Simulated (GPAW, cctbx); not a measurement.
## AlNi: deformation density and structure factors from DFT

Question: what cutoff and k-mesh do the bonding changes in the structure factors of AlNi need?

**The experiment.** Quantitative convergent-beam electron diffraction near zone axes, 10 to 20 patterns a value, Debye–Waller factors refined with them and taken out (X. Sang, A. Kulovits, G. Wang and J. Wiezorek, arXiv:1210.6381 (2012)). Static X-ray structure factors in e per cell: 100 13.722 ± 0.008, 110 28.98 ± 0.02.

The cell is fixed at the measured lattice constants. All numbers below are calculated, apart from the measured values cited.

Structure: Pm-3m (no. 221), a = 2.8870 Å, b = 2.8870 Å, c = 2.8870 Å, α = 90.00°, β = 90.00°, γ = 90.00°.

```
atom  mult.    x    y    z
 Ni1      1    0    0    0
 Al1      1  1/2  1/2  1/2
```

## 1. Density and charge transfer

X-rays see the whole electron density, so the PAW density is rebuilt with its core regions. Subtracting spherical free atoms from the same code cancels the cores and leaves the deformation density Δρ, the part due to bonding.

Settings: PBE, 900 eV, 17×17×17 k-points, Fermi–Dirac width 0.05 eV; primitive cell of 2 atoms.

```console
$ OMP_NUM_THREADS=1 mpirun -n 4 gpaw python run.py > gpaw.log
```

```text
|iter:   1|       0s |  -12.616737 | +0.57 |       |
|iter:   2|       2s |  -12.426867 | -1.49 | -1.27 |
|iter:   3|       3s |  -12.287782 | -2.11 | -1.39 |
...
|iter:   7|       7s |  -12.332539c| -4.07 | -2.60 |
|iter:   8|       8s |  -12.332540c| -6.50 | -4.00 |
|iter:   9|       9s |  -12.332539c| -7.68c| -4.32c|
```

```text
grid (40, 40, 40)  electrons 41.000  moved by bonding 0.252 e
deformation density beyond 0.5 A of the nuclei: max 0.118, min -0.069 e/A^3
atom        x       y       z   Voronoi charge  moment
Ni1    0.0000  0.0000  0.0000     -0.190       0.00
Al2    0.5000  0.5000  0.5000      0.190       0.00
mean inner potential of superposed free atoms 24.164 V
total magnetic moment 0.000 muB
```

Deformation density in a plane through the shortest contact of the Ni atom at the origin, in 0.01 e/Å³ (clipped at ±99); x from -1.6 to 4.1 Å, y from 2.4 down to -2.4 Å:

```text
  .  11   1   2  -3  -6   .   .  -6  -2   2   2   .   .   .   2
  .   6   0   1  -2  -6   .   .  -6  -2   2   0  10   .   7   0
  1  -2   1   1   0  -3  -5  -6  -3   0   1   1   1   2  -2   0
  2   1   1   1   2   1   0   0   0   0   0   0   2   2   1   1
  0   2   1  -2   0   1   1   1   0  -2  -5  -5  -3   0   1   1
 -2   1   0   5   .  11   1   2   0  -6  -6   .  -6  -3   1   0
 -3   1   1  11   .   .   5   2  -1  -6   .   .  -5  -4   1   1
 -3   1   0   7   .   6   0   2   0  -5  -5   .  -7  -3   1   1
 -1   1   2   1   1  -2   0   1   1  -1  -4  -5  -4  -1   1   2
  0   0   0   1   2   1   1   1   1   2   1   0   0   0   0   0
 -2  -5  -6  -4  -1   1   1  -1  -1   2   0   2   1  -1  -5  -6
 -5  -6   .  -6  -5   0   1   2   .   .   6   1   1  -4  -6   .
 -5   .   .   .  -6   0   1   8   .   .  11   1   1  -5  -5   .
```

Atoms in or within 0.15 Å of the plane: Ni (3.3, 2.4), Ni (1.7, -2.4), Ni (0.0, 0.0), Al (2.5, 0.0), Al (0.8, 2.4), Al (-0.8, -2.4) Å. Dots mark points within about 0.45 Å of a nucleus; large values next to them are atomic features.

Ni gains most (-0.19 e) and Al loses most (+0.19 e), as electronegativity suggests. Along the shortest contact from the Ni atom at the map's origin, Ni–Al at 2.50 Å, Δρ is +0.01 e/Å³ at the midpoint; the highest value on the line, +0.12, lies at the edge of the range, 0.5 Å from Ni, and is an atomic rather than a bond feature: little piles up between the atoms. At the midpoints of other shortest contacts it is +0.01 (Ni–Ni, 2.89 Å) and 0.00 (Al–Al, 2.89 Å) e/Å³. Point values carry grid noise of about 0.01 e/Å³. The run needed 9 iterations, 15 s on 4 cores of Arm Neoverse V1 (shared host), peak memory 0.75 GiB.

## 2. From the density to structure factors

The Fourier components of Δρ, added to those of the free atoms, give the static X-ray structure factors; the Mott–Bethe relation turns them into the Fourier components V of the potential that fast electrons feel.

```text
static structure factors of the conventional cell: F in electrons, V (Mott-Bethe) in volts
   h  k  l      d  |F| table  |F| free   |F| DFT   change   |V| free  |V| DFT  change %
   0  1  0  2.8870    13.505    13.446    13.652    0.206     2.468    2.141    -13.3
   0  1  1  2.0414    29.102    28.975    28.931   -0.045     9.545    9.581      0.4
   1  1  1  1.6668    10.828    10.733    10.765    0.032     2.258    2.241     -0.8
   0  2  0  1.4435    24.547    24.443    24.452    0.009     6.572    6.568     -0.1
   0  2  1  1.2911     9.035     9.006     8.992   -0.014     1.903    1.908      0.2
   1  2  1  1.1786    21.389    21.334    21.378    0.044     5.204    5.192     -0.2
   0  2  2  1.0207    19.000    18.974    18.998    0.024     4.371    4.366     -0.1
   0  3  0  0.9623     7.028     7.046     7.006   -0.040     1.403    1.410      0.5
   1  2  2  0.9623     7.028     7.046     7.024   -0.022     1.403    1.407      0.3
   0  3  1  0.9129    17.128    17.123    17.114   -0.009     3.791    3.792      0.0
```

The largest X-ray change is +0.21 e on 010, 1.5 % of |F|. For electrons V goes as (Z − F)/g², so a change of F counts against Z − F, which is small at low angle and wherever the atoms' terms cancel: |V| of 010 moves by -13.3 % (2.47 to 2.14 V) against +1.5 % in |F|. The tabulated Hartree–Fock atoms differ from the free DFT atoms by up to 0.13 e, so the choice of reference atom matters too.

Against the measurement (e per cell):

```csv
hkl,measured,s.u.,free atoms,PBE,error
100,13.722,0.008,13.446,13.652,-0.070
110,28.98,0.02,28.975,28.931,-0.049
```

R = Σ|ΔF|/ΣF goes from 0.66 % for free atoms to 0.28 % with bonding; the worst miss is 100, -0.070 e, 8.8 s.u.

## 3. Convergence

Cheaper settings are set against the first, tightest run to find what the result needs. Some rows differ from it in more than one setting, so each label gives them all, and single effects show between rows that share the rest.

```csv
run,ΔF 010 (e),ΔF 011 (e),ΔF 121 (e),q(Ni) (e),moved (e),R vs measured (%),time
900 eV 17×17×17,+0.206,-0.045,+0.044,-0.190,0.252,0.28,15 s
200 eV 14×14×14,+0.209,-0.046,+0.033,-0.196,0.243,0.28,5.7 s
300 eV 14×14×14,+0.202,-0.048,+0.050,-0.188,0.250,0.30,6.5 s
400 eV 14×14×14,+0.205,-0.045,+0.045,-0.189,0.248,0.28,7.5 s
550 eV 14×14×14,+0.206,-0.045,+0.044,-0.189,0.251,0.28,8.7 s
700 eV 2×2×2,+0.176,-0.037,+0.054,-0.145,0.240,0.33,4.8 s
700 eV 4×4×4,+0.213,-0.044,+0.044,-0.197,0.257,0.26,5.4 s
700 eV 6×6×6,+0.204,-0.045,+0.044,-0.188,0.251,0.29,5.9 s
700 eV 9×9×9,+0.206,-0.046,+0.044,-0.190,0.254,0.28,6.9 s
700 eV 14×14×14 width 0.2,+0.203,-0.046,+0.044,-0.187,0.252,0.29,12 s
700 eV 14×14×14 width 0.5,+0.191,-0.051,+0.046,-0.177,0.249,0.33,12 s
```

Within 0.01 e of the base on all three: 700 eV 4×4×4, 700 eV 6×6×6, 300 eV 14×14×14, 700 eV 9×9×9, 400 eV 14×14×14, 550 eV 14×14×14 and 700 eV 14×14×14 width 0.2. The largest error, 0.030 e, comes with 700 eV 2×2×2. Times are from shared hosts.

## 4. Answer

Bonding moves 0.25 e in the primitive cell of AlNi and changes the structure factors of the conventional cell in the table above by at most 0.21 e (010, 1.5 %). That takes R against the measured values from 0.66 to 0.28 %, though 110 gets worse. The shortest bond, Ni–Al, has Δρ = +0.01 e/Å³ at its midpoint. Within 0.01 e of the base on all three: 700 eV 4×4×4, 700 eV 6×6×6, 300 eV 14×14×14, 700 eV 9×9×9, 400 eV 14×14×14, 550 eV 14×14×14 and 700 eV 14×14×14 width 0.2. The largest error, 0.030 e, comes with 700 eV 2×2×2. Limits: static density, frozen cores, no spin–orbit coupling.

[Outputs are excerpts: Python notices, other lines and further rows are left out; steps that failed or that the build refused (PBEsol, TPSS) are not shown.]

[Logs are printed without paths, hosts, clocks, repeated set-up lines and the standing remarks that a program may print on its own settings, such as how far it seeks lower states.]
